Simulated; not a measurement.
# Glassy nearly rigid 77ZrO2-23SiO2 (mol %) at 1800 K (90 atoms), the geometry as built

90 atoms (23 Zr, 7 Si, 60 O) placed at random at 4.39 g/cm³, melted at 4000 K for 10 ps at fixed volume with the Morse and Coulomb pair potential with partial charges (Pedone, Malavasi, Menziani, Cormack and Segre, J. Phys. Chem. B 110, 11780 (2006)). Snapshot at the end of a hold of 10 ps at 1800 K and fixed volume.

Geometry: the geometry as built. Computed with an electronic-structure code: Kohn-Sham DFT, B3LYP, PAW (set soft_2), plane waves; cutoff 420 eV, Γ point, fermi-dirac smearing of 0.155 eV; density 4.39 g/cm³.

Cell vectors (Å):

```
10.716 0.000 0.000
0.000 10.716 0.000
0.000 0.000 10.716
```

Positions (Å):

```
1 Zr 1.991 8.765 3.560
2 Zr 0.132 3.630 4.386
3 Zr 2.725 7.118 6.926
4 Zr 4.924 8.408 4.501
5 Zr 1.345 1.156 2.435
6 Zr 7.194 7.835 6.827
7 Zr 4.830 7.885 9.116
8 Zr 10.507 5.362 7.673
9 Zr 10.292 9.348 8.052
10 Zr 10.144 9.319 0.797
11 Zr 7.152 10.549 9.242
12 Zr 4.270 5.921 1.759
13 Zr 4.864 10.574 1.214
14 Zr 4.936 1.259 6.516
15 Zr 9.051 1.928 7.090
16 Zr 2.422 10.677 8.815
17 Zr 9.320 7.850 4.207
18 Zr 5.515 2.627 9.073
19 Zr 0.859 6.099 1.490
20 Zr 7.101 7.936 0.883
21 Zr 10.647 2.609 10.182
22 Zr 8.790 5.136 1.442
23 Zr 7.703 10.429 3.968
24 Si 4.644 4.161 5.775
25 Si 2.810 5.122 9.515
26 Si 1.488 0.632 5.920
27 Si 7.471 5.647 9.183
28 Si 7.580 4.569 4.624
29 Si 3.892 2.775 3.285
30 Si 9.007 1.774 1.880
31 O 8.384 8.733 8.105
32 O 0.378 1.925 6.007
33 O 0.670 4.982 5.880
34 O 8.762 3.066 0.845
35 O 6.947 1.509 7.461
36 O 9.797 3.421 8.350
37 O 3.805 9.627 2.993
38 O 6.001 9.289 10.419
39 O 5.165 7.423 6.353
40 O 10.328 5.223 3.134
41 O 4.711 3.323 7.180
42 O 4.106 1.430 2.506
43 O 7.369 8.552 4.865
44 O 4.656 2.604 4.859
45 O 0.537 9.629 9.787
46 O 10.183 7.188 0.617
47 O 3.064 8.800 8.367
48 O 9.263 9.746 2.849
49 O 0.854 7.079 7.821
50 O 5.883 9.314 7.767
51 O 5.114 7.093 0.372
52 O 1.408 4.763 8.920
53 O 7.595 5.912 10.632
54 O 9.779 0.846 0.839
55 O 2.611 5.448 0.280
56 O 9.247 0.352 8.602
57 O 6.101 1.131 10.502
58 O 6.499 9.345 2.292
59 O 3.529 5.266 6.107
60 O 8.162 6.155 4.959
61 O 4.253 4.182 9.459
62 O 8.707 5.861 7.946
63 O 0.319 7.834 3.232
64 O 1.562 2.299 0.871
65 O 4.202 4.209 2.914
66 O 1.189 9.926 1.926
67 O 2.045 2.933 3.460
68 O 2.489 6.942 2.424
69 O 8.767 0.606 5.279
70 O 5.292 6.794 3.320
71 O 2.930 8.066 5.204
72 O 1.438 0.018 4.345
73 O 3.627 6.360 8.821
74 O 8.832 3.658 5.547
75 O 7.467 1.407 2.686
76 O 8.404 9.333 10.619
77 O 10.229 2.180 2.911
78 O 8.085 6.934 2.265
79 O 7.051 4.049 9.021
80 O 7.770 4.249 3.193
81 O 1.073 10.413 7.019
82 O 9.701 8.626 5.909
83 O 6.128 4.392 5.465
84 O 5.751 10.600 5.117
85 O 3.235 10.376 0.058
86 O 10.546 4.713 0.557
87 O 3.012 0.831 5.990
88 O 6.421 6.662 8.694
89 O 4.278 1.139 8.462
90 O 1.383 1.632 8.920
```

Predict the forces and charges.

Columns: atom, q, fx, fy, fz (forces in eV/Å, q the Löwdin charge in e).

```
1 1.58 -0.515 2.244 -2.441
2 1.74 -0.020 1.441 2.237
3 1.71 0.355 -2.120 0.720
4 1.65 3.104 0.709 -0.843
5 1.65 0.024 0.408 -1.263
6 1.67 -0.078 -0.504 -1.485
7 1.63 0.969 2.618 0.211
8 1.64 3.634 -2.305 -1.832
9 1.65 -1.461 -1.243 -1.962
10 1.63 1.937 0.625 2.481
11 1.66 0.387 -2.243 -1.410
12 1.69 -1.351 1.499 2.748
13 1.72 -0.767 -0.236 0.910
14 1.65 0.241 -1.764 -3.294
15 1.73 -0.417 -0.333 -3.445
16 1.63 1.147 2.421 3.066
17 1.55 -1.670 -2.161 -0.078
18 1.63 -0.393 4.798 0.592
19 1.59 0.487 0.955 1.572
20 1.58 -0.702 1.293 2.116
21 1.74 3.050 -0.019 0.564
22 1.66 -0.964 -1.421 3.066
23 1.52 -1.508 3.059 -0.135
24 1.78 -1.790 -1.270 2.444
25 1.75 4.005 -3.032 -2.526
26 1.75 -2.200 4.171 -6.116
27 1.75 0.847 -6.330 -7.906
28 1.75 1.589 2.934 7.517
29 1.75 -2.494 -2.627 3.413
30 1.68 -5.150 1.348 2.011
31 -0.69 0.003 0.344 0.914
32 -0.83 0.538 -0.199 -0.596
33 -0.74 -1.089 -0.583 -0.247
34 -0.81 0.217 -0.535 0.046
35 -0.80 -0.224 -0.229 2.112
36 -0.76 0.392 -1.503 0.906
37 -0.76 0.381 -1.939 0.185
38 -0.72 -1.935 0.328 -1.032
39 -0.75 -0.131 0.738 -0.229
40 -0.76 1.046 -0.510 -1.418
41 -0.77 0.803 -2.108 -0.234
42 -0.81 -0.191 -0.216 -1.563
43 -0.71 -1.653 0.016 0.454
44 -0.74 -2.505 1.990 -2.017
45 -0.71 0.175 -0.417 -0.667
46 -0.73 0.752 1.161 0.364
47 -0.76 0.937 -1.371 -1.630
48 -0.78 -0.365 -1.772 -0.126
49 -0.76 0.353 1.805 -0.903
50 -0.76 1.371 0.439 1.985
51 -0.74 0.413 -0.299 0.304
52 -0.82 -0.843 -0.815 -0.702
53 -0.81 1.863 1.544 6.491
54 -0.82 1.324 -0.914 -1.598
55 -0.83 -0.585 1.505 5.207
56 -0.77 -0.599 1.902 -1.016
57 -0.77 0.273 0.092 -0.745
58 -0.79 -1.385 -0.145 -1.148
59 -0.79 -0.190 0.533 -0.923
60 -0.85 -0.396 -0.794 0.775
61 -0.77 -1.553 -1.376 1.935
62 -0.73 -3.758 1.611 2.450
63 -0.70 -0.228 -1.256 -0.311
64 -0.70 -2.043 -0.163 -1.060
65 -0.81 1.296 3.254 -2.299
66 -0.73 -0.209 0.093 -0.714
67 -0.80 1.410 -0.592 1.333
68 -0.75 2.201 -0.714 -0.565
69 -0.73 -0.004 1.299 2.515
70 -0.69 -1.566 0.624 -0.981
71 -0.68 -0.075 0.599 -0.030
72 -0.82 -0.655 -0.210 0.900
73 -0.72 -1.689 0.667 -1.700
74 -0.83 -0.485 -0.559 -0.704
75 -0.80 3.807 -0.467 -1.730
76 -0.70 -0.726 -0.263 0.176
77 -0.78 0.132 -0.169 0.784
78 -0.71 0.474 0.141 -0.226
79 -0.83 -0.187 0.529 0.295
80 -0.84 0.229 -0.793 -6.235
81 -0.80 -1.899 -4.554 4.534
82 -0.74 1.325 -0.648 0.780
83 -0.82 4.838 2.099 -2.156
84 -0.83 -0.851 -0.336 0.120
85 -0.71 1.889 0.251 -0.168
86 -0.68 0.400 -1.885 -1.723
87 -0.80 2.794 0.557 1.920
88 -0.78 -1.776 2.858 -2.122
89 -0.73 -0.467 -1.573 -0.244
90 -0.71 -1.671 0.017 1.344
```

The force components of 1.9 eV/Å r.m.s. hold both thermal displacement and the mismatch between the potential that made the cell and DFT. The network of bonds at the start is that of the classical potential that made the cell, and needn't be the one that DFT or experiment would give. Only the Γ point is sampled, in a cell whose shortest periodic width is 11 Å. The Löwdin charges lack the electrons that the projection spills, 0.047 e an atom on average.

The r.m.s. force component is 1.92 eV/Å; the longest force, 10.2 eV/Å, acts on Si27.

Measured cost: 7.2 min on 4 threads of Arm Neoverse V2, shared host (SCF and DOS, B3LYP, Zr23Si7O60, 90 atoms, k-mesh 1×1×1, cutoff 420 eV).

[Logs are printed without paths, hosts, clocks, repeated set-up lines and the standing remarks that a program may print on its own settings, such as how far it seeks lower states.]

[Hosts, paths, dates, database ids (printed as entryN), source tags and the programs' standing remarks are cut or masked in the printed files.]
